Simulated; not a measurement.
**Moving the knobs of a GW run on HfS2 (P-3m1)**

Aim: change settings of a G0W0 run on HfS2 (P-3m1) and see what moves.

Method: G0W0 on PBE, plane waves, PAW; PAW set soft_1.

## Step 1: Starting point

Symmetry: P-3m1, No. 164, trigonal system. The conventional cell has a = 3.635 Å, b = 3.635 Å, c = 5.850 Å, α = 90.00°, β = 90.00°, γ = 120.00°. Nearest to Hf lie 6 S at 2.55 Å. Nearest to S lie 3 Hf at 2.55 Å. Farther neighbours and most contacts between anions are not listed.

As a file:

```cif
data_structure
_symmetry_space_group_name_H-M 'P 1'
_symmetry_Int_Tables_number 1
_cell_length_a 3.6350
_cell_length_b 3.6350
_cell_length_c 5.8500
_cell_angle_alpha 90.000
_cell_angle_beta 90.000
_cell_angle_gamma 120.000
_cell_volume 66.94
loop_
_atom_site_label
_atom_site_type_symbol
_atom_site_fract_x
_atom_site_fract_y
_atom_site_fract_z
_atom_site_occupancy
Hf1 Hf 0.00000 0.00000 0.00000 1
S2 S 0.66667 0.33333 0.75306 1
S3 S 0.33333 0.66667 0.24694 1
```

Geometry: measured lattice cell, ions relaxed with PBE; the structure entry is the Materials Project's. The runs that relaxed it are not among those shown. Spin-orbit coupling is left out unless a step names it.

## Step 2: The base run: 6×6×2 mesh, 199 empty bands, screening to 120 eV, PAW set soft_1 files

G0W0 replaces the xc potential by the self-energy, built once from these orbitals. Only a window of levels is corrected, while the sums run over the empty bands that the input names. This step takes PAW set soft_1 files.

The input, input.yaml:

```yaml
crystal:
  lattice:
    - [3.635, 0.0, 0.0]
    - [-1.8175, 3.148002, 0.0]
    - [0.0, 0.0, 5.85]
  atoms:
    - { symbol: Hf, position: [0.0, 0.0, 0.0] }
    - { symbol: S, position: [0.6666666667, 0.3333333333, 0.753059903] }
    - { symbol: S, position: [0.3333333333, 0.6666666667, 0.246940097] }
kpoints:
  mp_grid: { grid: [6, 6, 2] }
hamiltonian:
  xc: pbe
  pseudopotentials: { kind: paw, paw: { folder: soft_1 } }
scf:
  occupations: { method: fixed }
gw:
  n_empty_bands: 199
  ecut_chi: 120
  qp_bands: [v2, c2]
  qp_kpoints: band_edges
  screening: { model: contour_deformation }
```

Run with:

```console
> dft run input.yaml --threads 3 --pin off --max-ram 92160MiB --backend cuda --events-out ev --progress --plain --runs-dir out --devices 1 --max-vram 13GiB
```

Numbers of over 12 decimals in the logs are rounded to 6 here.

What it wrote:

```text
GPUs: using 1 of 1 available (devices: 1).
Engine: dft, x86_64-unknown-linux-gnu
Pseudopotentials: kind: paw
Pseudopotential: Hf, paw, valence charge 26, recommended cutoff 420 eV (normal), soft_1/Hf.paw
Pseudopotential: S, paw, valence charge 6, recommended cutoff 420 eV (normal), soft_1/S.paw
Functional definition: PBE
  parameter kappa = 0.804
  parameter beta = 0.066725
  exchange = pbe_x(kappa = kappa, mu = beta*pi^2/3)
  correlation = pbe_c(beta = beta)
device memory: the entry about to start is reckoned to put 0.6 GiB on a device that reports 57.0 GiB free (of which the cap on the GPU budget leaves the run 13.0 GiB)
GPU FFT provider: cuFFT
GPU libraries: cuBLAS 13.8.2, cuFFT 12.4.0, cuSOLVER 12.3.4
Crystal: 3 atoms, lattice volume = 66.941 Å³
Basis set: ecut = 420 eV, 1315 PW (Γ)
Bands: 23, of which v1, the nominal top of the filled ones, is band 19 counted from 1 (18 counted from 0)
Symmetry: 12 space group operations
Space group: P-3m1 (ITA 164), of the structure as read, at distance tolerance 4.1e-5 Å
k-points: 14 of 72
Non-local potential: Hf, projectors of the file, l = 0: 3, l = 1: 2, l = 2: 2, l = 3: 3
Non-local potential: S, projectors of the file, l = 0: 2, l = 1: 2, l = 2: 1
PAW form: soft (Blöchl's): semilocal exchange-correlation on the pseudo side does not see the compensation charge
PAW one-centre angular grid: Hf, 590 points (default); XC on 64 Gauss nodes
PAW one-centre angular grid: S, 110 points (default); XC on 64 Gauss nodes
Initial density: superposition of atomic densities (chi_scale 0.1, normalization cell, long waves kept (reshape's long-wave potential 0.07 eV rms))
Initial wavefunctions: pseudopotential atomic-orbital guess
GPU buffer pool allocated for 25000 grid points (all kernels)
GPU transforms: local potential and band sums: pruned to the plane-wave sphere, on 25×25×40
Functional: x = pbe(κ = 0.804, μ = 0.219515), c = pbe(β = 0.066725)
SCF iter   1: F=—  HF=-17532.458679 eV  |F-HF|=—  |Δ(HF+E_count)|=         —  Δρ=5.92e-2  dr2=6.72e0  ethr=3.10e-3  ⟨swp⟩=4.1  Hψ=1289  notcnv=0  defer=24
preconditioner: auto → Resta (q_TF=auto, 2.483 Å⁻¹)  ε∞=5.0  [insulator: Δε(μ)=0.495 eV  Ē_g=12.359 eV  n_scr=22 (ndim 8)  ℏωp=24.9 eV  f_vac=0.023  ε∞_Penn≈5.0]
SCF iter   2: F=—  HF=-17531.177485 eV  |F-HF|=—  |Δ(HF+E_count)|=    1.28e0  Δρ=2.39e-2  dr2=6.18e-1  ethr=3.10e-3  ⟨swp⟩=3.1  Hψ=712  notcnv=0  defer=23
SCF iter   3: F=—  HF=-17531.016280 eV  |F-HF|=—  |Δ(HF+E_count)|=   1.61e-1  Δρ=1.17e-2  dr2=1.28e-1  ethr=1.63e-3  ⟨swp⟩=2.0  Hψ=562  notcnv=0  defer=25
SCF iter   4: F=—  HF=-17530.992235 eV  |F-HF|=—  |Δ(HF+E_count)|=   2.40e-2  Δρ=5.55e-3  dr2=2.09e-2  ethr=3.37e-4  ⟨swp⟩=2.1  Hψ=620  notcnv=0  defer=25
[...]
E_nonlocal   = 130.035936
  E_hartree    = 4475.219262
  E_xc         = -443.960151
  E_vxc        = -419.650189  (∫ρ·V_xc dr)
  E_paw        = -8914.755482  (= ΣΔE_a)
  E_vpaw       = -78.717776  (= ΣTr[D̂ρ^β])
  E_aug_tail   = 0.000081  (compensation charges beyond the density's cutoff)
  E_ewald      = -3964.426145
  E_smearing   = -0.000000  (= −TS)
  E_closure    = -0.000000  (closes the sum)
  Σ components = -17530.995781   (vs F -17530.995781, Δ=0.00e0)
--- Band table (eV; the first three rows and the last of 14) ---
  k-point 0: bands = [... 15 lower, 5.6917, 8.4053, 8.4053, 8.5540, 10.4413, 10.4413, 11.0640, 13.8296]
  k-point 1: bands = [... 15 lower, 5.7360, 6.6571, 8.2602, 8.2602, 10.3945, 10.3945, 11.3203, 14.2904]
  k-point 2: bands = [... 15 lower, 5.8466, 6.8249, 7.7924, 8.4302, 10.3276, 11.1826, 11.5152, 13.5063]
  k-point 13: bands = [... 15 lower, 4.7686, 6.2586, 6.6855, 6.6855, 11.2402, 11.7938, 11.7938, 14.7196]
--- G₀W₀: contour deformation, 7 samples at zero and on the imaginary axis and 1 off it, 72 q-points, 199 empty bands' worth ---
  eigenvalues of the whole cell's RPA ε∞ on this k-mesh (on a slab, of 1 + 4πα/V) = 5.1684, 11.4919, 11.4919; static W/v taken at q = 0 is 0.126053
  bands read: the sum over 218 bands ends inside a degenerate multiplet in 2 slots, whose members it reads at an even weight; the widest, k=1: bands 218 to 219 (counted from 1) at 1/2 each
  gw.qp_kpoints: band_edges: 11 of 14 stored k-points solved, in 1 pass; an edge of the gap read off the rows below is read off those points alone
    valence top: of the k-points left out ik 8 came nearest to being solved in a further pass, in band 19 (counted from 1, as in the quasiparticle table): it holds the edge there only if its correction is more favourable than any solved in that band by at least 0.630 eV; those differ by 0.105 eV
    conduction bottom: of the k-points left out ik 11 came nearest to being solved in a further pass, in band 20 (counted from 1, as in the quasiparticle table): it holds the edge there only if its correction is more favourable than any solved in that band by at least 0.858 eV; those differ by 0.136 eV
    ik  band        ε_KS         Σx   Σc(E_QP)       V_xc       Z   E_QP_lin       E_QP  E_QP is
     0    18      8.4053   -18.6711     1.7451   -16.3910  0.7491     7.8651     7.8704  root
     0    19      8.5540   -18.4994     1.8720   -16.0860  0.7411     8.0065     8.0126  root
     0    20     10.4413   -10.8139    -4.6720   -15.9376  0.7540    10.8978    10.8930  root
     0    21     10.4413   -10.8139    -4.6720   -15.9376  0.7540    10.8978    10.8930  root
     1    18      8.2602   -18.5609     1.7991   -16.2173  0.7475     7.7099     7.7157  root
     1    19      8.2602   -18.5609     1.7991   -16.2173  0.7475     7.7099     7.7157  root
     1    20     10.3945   -10.7087    -4.6542   -15.8077  0.7549    10.8439    10.8393  root
     1    21     10.3945   -10.7087    -4.6542   -15.8077  0.7549    10.8439    10.8393  root
[...]
13    18      6.6855   -18.6961     2.5716   -15.6038  0.7073     6.1597     6.1649  root
    13    19      6.6855   -18.6961     2.5716   -15.6038  0.7073     6.1597     6.1649  root
    13    20     11.2402   -10.4956    -5.1798   -16.1276  0.7417    11.6980    11.6924  root
    13    21     11.7938   -10.5065    -5.1623   -16.0877  0.7295    12.2179    12.2127  root
[key lines of the parts left out:]
SCF converged after 9 iterations
Free energy (F): -17530.995781 eV
Fermi energy:    8.554015 eV
```

Run time: 17 s. Hardware: 1 × NVIDIA H100 80GB HBM3 (shared by 6 runs) with 3 threads of AMD EPYC 7R13 (Zen 3), shared host; peak memory 1.2 GiB; 12 s of CPU time.

The column dr2 measures how far the density is from self-consistency, as an energy; F and HF (Harris–Foulkes) agree once it is small.

This step gave:

```
bands summed                                 : 218
RPA ε∞ on this mesh (eigenvalues)            : 5.168, 11.49, 11.49
plane waves in the screening matrix          : 197
q-points in the mesh                         : 72
G0W0 gap on the mesh                         : 1.859 eV
k of the valence top                         : 0, 0, 0
k of the conduction bottom                   : 0, -0.5, -0.5
starting gap on the mesh                     : 0.9872 eV
Z at the valence top                         : 0.7411
Z at the conduction bottom                   : 0.7614
least direct G0W0 gap on the computed points : 2.827 eV
```

The gap on the mesh goes from 0.99 eV to 1.86 eV, a correction of +0.87 eV. Between the two edge states, bare exchange in place of the xc potential would open the gap by 6.81 eV, and correlation takes back 5.93 eV.

## Step 3: Variant: wavefunction cutoff

Changes to input.yaml since step 2:

```diff
@@ -17,4 +17,4 @@
 gw:
-  n_empty_bands: 199
-  ecut_chi: 120
+  n_empty_bands: 152
+  ecut_chi: 100
   qp_bands: [v2, c2]
@@ -22 +22,3 @@
   screening: { model: contour_deformation }
+basis:
+  ecutwfc: 300
```

What it wrote:

```text
Warning: basis.ecutwfc = 300 eV is below the records' recommended 420 eV, and the density's cutoff is lower with it unless basis.ecutrho_ratio is high enough to keep the records' density cutoff: compare with a run at a higher cutoff
GPUs: using 1 of 1 available (devices: 1).
[...]
GPU FFT provider: cuFFT
GPU libraries: cuBLAS 13.8.2, cuFFT 12.4.0, cuSOLVER 12.3.4
Crystal: 3 atoms, lattice volume = 66.941 Å³
Basis set: ecut = 300 eV, 785 PW (Γ)
Bands: 23, of which v1, the nominal top of the filled ones, is band 19 counted from 1 (18 counted from 0)
[... 1 set-up line as in the run before ...]
[...]
k-points: 14 of 72
[...]
GPU buffer pool allocated for 20736 grid points (all kernels)
[...]
SCF iter   1: F=—  HF=-17532.298802 eV  |F-HF|=—  |Δ(HF+E_count)|=         —  Δρ=5.85e-2  dr2=6.59e0  ethr=3.10e-3  ⟨swp⟩=4.9  Hψ=1255  notcnv=0  defer=23
[...]
SCF iter   9: F=-17530.856582 eV  HF=-17530.856582 eV  |F-HF|=5.54e-8  |Δ(HF+E_count)|=   1.19e-6  Δρ=6.46e-6  dr2=3.60e-8  ethr=2.63e-10  ⟨swp⟩=6.9  Hψ=1191  notcnv=0
SCF 1 converged in 9 iterations: F = -17530.856582 eV  dr2 = 3.60e-8
[...]
NSCF: frozen V_eff on 14 k-points, pencils in batches of 32, up to order 92
[...]
NSCF: frozen V_eff on 14 k-points
G₀W₀ screening: q 1/14
[... further progress lines ...]
SCF converged after 9 iterations
Free energy (F): -17530.856582 eV
[...]
Internal energy: -17530.856582 eV  (E = F + TS)
E sigma→0 (E₀):  -17530.856582 eV
Fermi energy:    8.569324 eV
[...]
--- Band table (eV; the first three rows and the last of 14) ---
  k-point 0: bands = [... 15 lower, 5.6830, 8.4195, 8.4195, 8.5693, 10.4274, 10.4274, 11.0524, 13.8239]
  k-point 1: bands = [... 15 lower, 5.7269, 6.6642, 8.2686, 8.2686, 10.3811, 10.3811, 11.3122, 14.2802]
  k-point 2: bands = [... 15 lower, 5.8385, 6.8281, 7.7969, 8.4379, 10.3191, 11.1761, 11.5112, 13.5188]
  k-point 13: bands = [... 15 lower, 4.7613, 6.2532, 6.6818, 6.6818, 11.2318, 11.7889, 11.7889, 14.7238]
[...]
0    18      8.4195   -18.5875     1.8141   -16.3302  0.7501     7.9728     7.9763  root
     0    19      8.5693   -18.4276     1.9425   -16.0326  0.7420     8.1127     8.1169  root
     0    20     10.4274   -10.8372    -4.4444   -15.9545  0.7559    11.1113    11.1001  root
     0    21     10.4274   -10.8372    -4.4444   -15.9545  0.7559    11.1113    11.1001  root
     1    18      8.2686   -18.4870     1.8691   -16.1646  0.7485     7.8115     7.8154  root
     1    19      8.2686   -18.4870     1.8691   -16.1646  0.7485     7.8115     7.8154  root
     1    20     10.3811   -10.7321    -4.4304   -15.8253  0.7568    11.0547    11.0440  root
     1    21     10.3811   -10.7321    -4.4304   -15.8253  0.7568    11.0547    11.0440  root
[...]
13    18      6.6818   -18.6842     2.6772   -15.5986  0.7084     6.2707     6.2734  root
    13    19      6.6818   -18.6842     2.6772   -15.5986  0.7084     6.2707     6.2734  root
    13    20     11.2318   -10.5055    -4.9664   -16.1452  0.7434    11.9184    11.9051  root
    13    21     11.7889   -10.5138    -4.9694   -16.1013  0.7312    12.4194    12.4071  root
```

Run time: 11 s. Hardware: 1 × NVIDIA H100 80GB HBM3 (shared by 6 runs) with 3 threads; peak memory 1.1 GiB.

The G0W0 gap on the mesh is 1.913 eV.

Against the base:

```csv
setting,base,variant
empty bands,199,152
screening cutoff (eV),120,100
typed cutoff,-,300
```

```csv
quantity,variant,base
starting gap on the mesh,0.964,0.987
G0W0 gap on the mesh,1.913,1.859
least direct G0W0 gap on the computed points,2.910,2.827
Z at the valence top,0.742,0.741
Z at the conduction bottom,0.763,0.761
```

## Step 4: Variant: wider window of levels

Changes to input.yaml since step 3:

```diff
@@ -19,6 +19,4 @@
   ecut_chi: 100
-  qp_bands: [v2, c2]
-  qp_kpoints: band_edges
+  qp_bands: [v8, c6]
+  qp_kpoints: [[0, 0, 0]]
   screening: { model: contour_deformation }
-basis:
-  ecutwfc: 300
```

What it wrote:

```text
GPUs: using 1 of 1 available (devices: 1).
[...]
GPU FFT provider: cuFFT
GPU libraries: cuBLAS 13.8.2, cuFFT 12.4.0, cuSOLVER 12.3.4
Crystal: 3 atoms, lattice volume = 66.941 Å³
Basis set: ecut = 420 eV, 1315 PW (Γ)
Bands: 23, of which v1, the nominal top of the filled ones, is band 19 counted from 1 (18 counted from 0)
[... 1 set-up line as in the run before ...]
[...]
k-points: 14 of 72
[...]
GPU buffer pool allocated for 25000 grid points (all kernels)
[...]
SCF iter   1: F=—  HF=-17532.458679 eV  |F-HF|=—  |Δ(HF+E_count)|=         —  Δρ=5.92e-2  dr2=6.72e0  ethr=3.10e-3  ⟨swp⟩=4.1  Hψ=1289  notcnv=0  defer=24
[...]
SCF iter   9: F=-17530.995781 eV  HF=-17530.995781 eV  |F-HF|=1.44e-7  |Δ(HF+E_count)|=   1.60e-6  Δρ=8.57e-6  dr2=6.68e-8  ethr=2.63e-10  ⟨swp⟩=7.4  Hψ=1464  notcnv=0
SCF 1 converged in 9 iterations: F = -17530.995781 eV  dr2 = 6.68e-8
[...]
G₀W₀ screening: q 1/14
[... further progress lines ...]
SCF converged after 9 iterations
Free energy (F): -17530.995781 eV
[...]
Internal energy: -17530.995781 eV  (E = F + TS)
E sigma→0 (E₀):  -17530.995781 eV
Fermi energy:    8.554015 eV
[...]
--- Band table (eV; the first three rows and the last of 14) ---
  k-point 0: bands = [... 15 lower, 5.6917, 8.4053, 8.4053, 8.5540, 10.4413, 10.4413, 11.0640, 13.8296]
  k-point 1: bands = [... 15 lower, 5.7360, 6.6571, 8.2602, 8.2602, 10.3945, 10.3945, 11.3203, 14.2904]
  k-point 2: bands = [... 15 lower, 5.8466, 6.8249, 7.7924, 8.4302, 10.3276, 11.1826, 11.5152, 13.5063]
  k-point 13: bands = [... 15 lower, 4.7686, 6.2586, 6.6855, 6.6855, 11.2402, 11.7938, 11.7938, 14.7196]
[...]
`?` marks the rows in doubt; gw_qp.tsv's column doubts and the gw_qp event give each row's grounds
[...]
0    12     -3.4821   -81.9464    13.3057   -65.7742  0.6632    -6.9137    -6.3486  root ?
     0    13     -2.7228   -35.6272     8.1915   -26.5472  0.6549    -3.6392    -3.6113  root
     0    14      3.7072   -17.4730     3.9242   -13.0551  0.6813     3.2067     3.2137  root
     0    15      5.6917   -18.7553     2.7965   -15.5098  0.7139     5.2384     5.2428  root
     0    16      5.6917   -18.7553     2.7965   -15.5098  0.7139     5.2384     5.2428  root
     0    17      8.4053   -18.6711     1.8366   -16.3910  0.7502     7.9584     7.9619  root
     0    18      8.4053   -18.6711     1.8366   -16.3910  0.7502     7.9584     7.9619  root
     0    19      8.5540   -18.4994     1.9602   -16.0860  0.7422     8.0967     8.1009  root
     0    20     10.4413   -10.8139    -4.6083   -15.9376  0.7549    10.9630    10.9567  root
     0    21     10.4413   -10.8139    -4.6083   -15.9376  0.7549    10.9630    10.9567  root
     0    22     11.0640   -10.1635    -4.8981   -15.5491  0.7388    11.5586    11.5515  root
     0    23     13.8296   -11.6327    -4.5844   -16.8542  0.7431    14.4773    14.4666  root
     0    24     13.8296   -11.6327    -4.5844   -16.8542  0.7431    14.4773    14.4666  root
     0    25     13.9769    -7.5295    -4.6656   -12.4678  0.7737    14.2507    14.2496  root
```

Wall time 20 s (1 × NVIDIA H100 80GB HBM3 (shared by 6 runs) with 3 threads); peak memory 1.1 GiB.

Absolute levels on the run's own zero. QP, by row:

```csv
k index,band,KS (eV),Sigma_x (eV),Sigma_c (eV),Vxc (eV),Z,QP linearised (eV),QP (eV),source,doubts
0,12,-3.482,-81.95,13.31,-65.77,0.6632,-6.914,-6.349,root,"energies_apart,sigma_c_rises"
0,13,-2.723,-35.63,8.191,-26.55,0.6549,-3.639,-3.611,root,
0,14,3.707,-17.47,3.924,-13.06,0.6813,3.207,3.214,root,
0,15,5.692,-18.76,2.796,-15.51,0.7139,5.238,5.243,root,
0,16,5.692,-18.76,2.796,-15.51,0.7139,5.238,5.243,root,
0,17,8.405,-18.67,1.837,-16.39,0.7502,7.958,7.962,root,
0,18,8.405,-18.67,1.837,-16.39,0.7502,7.958,7.962,root,
0,19,8.554,-18.5,1.96,-16.09,0.7422,8.097,8.101,root,
0,20,10.44,-10.81,-4.608,-15.94,0.7549,10.96,10.96,root,
0,21,10.44,-10.81,-4.608,-15.94,0.7549,10.96,10.96,root,
0,22,11.06,-10.16,-4.898,-15.55,0.7388,11.56,11.55,root,
0,23,13.83,-11.63,-4.584,-16.85,0.7431,14.48,14.47,root,
0,24,13.83,-11.63,-4.584,-16.85,0.7431,14.48,14.47,root,
0,25,13.98,-7.529,-4.666,-12.47,0.7737,14.25,14.25,root,
```

Against the base:

```csv
setting,base,variant
empty bands,199,152
screening cutoff (eV),120,100
levels asked,v2 to c2,v8 to c6
points asked,band edges,"[[0, 0, 0]]"
```

## Step 5: Results

```
base                   : 1.86 eV, 17 s
wavefunction cutoff    : 1.91 eV, 11 s
wider window of levels : direct gap at the listed points 2.86 eV, 20 s
```

In words: Wavefunction cutoff: the gap moves by +0.05 eV (the plane-wave cutoff goes from 420 to 300 eV). The variant differs from the base in empty bands, screening cutoff and typed cutoff together, so the change can't be laid to one of them. Wider window of levels: only the listed points were computed; the least direct gap there is 2.86 eV, with empty bands, screening cutoff, levels asked and points asked changed against the base. All runs here use a coarse mesh and modest cutoffs; they test settings and are not final values. The 6×6×2 mesh is coarse for this cell (its supercell is 12 Å along the shortest edge). The RPA ε∞ on it, from the PBE start, is 5.17 and 11.49; such meshes misread the long-range screening, most where the gap is narrow. The many-body steps are scalar-relativistic: spin-orbit coupling is not in them.

[Paths, hosts, dates, memory and timing lines, banners, echoed tables and standing remarks are left out of the program output.]

[Logs are printed without paths, hosts, clocks, repeated set-up lines and the standing remarks that a program may print on its own settings, such as how far it seeks lower states.]

[Runs of the session that timed out or met a known fault of the program may be left out.]

[Cells called generated may have been cut or substituted from an entry of the Crystallography Open Database or the Materials Project.]

[Hosts, paths, dates, database ids (printed as entryN), source tags and the programs' standing remarks are cut or masked in the printed files.]
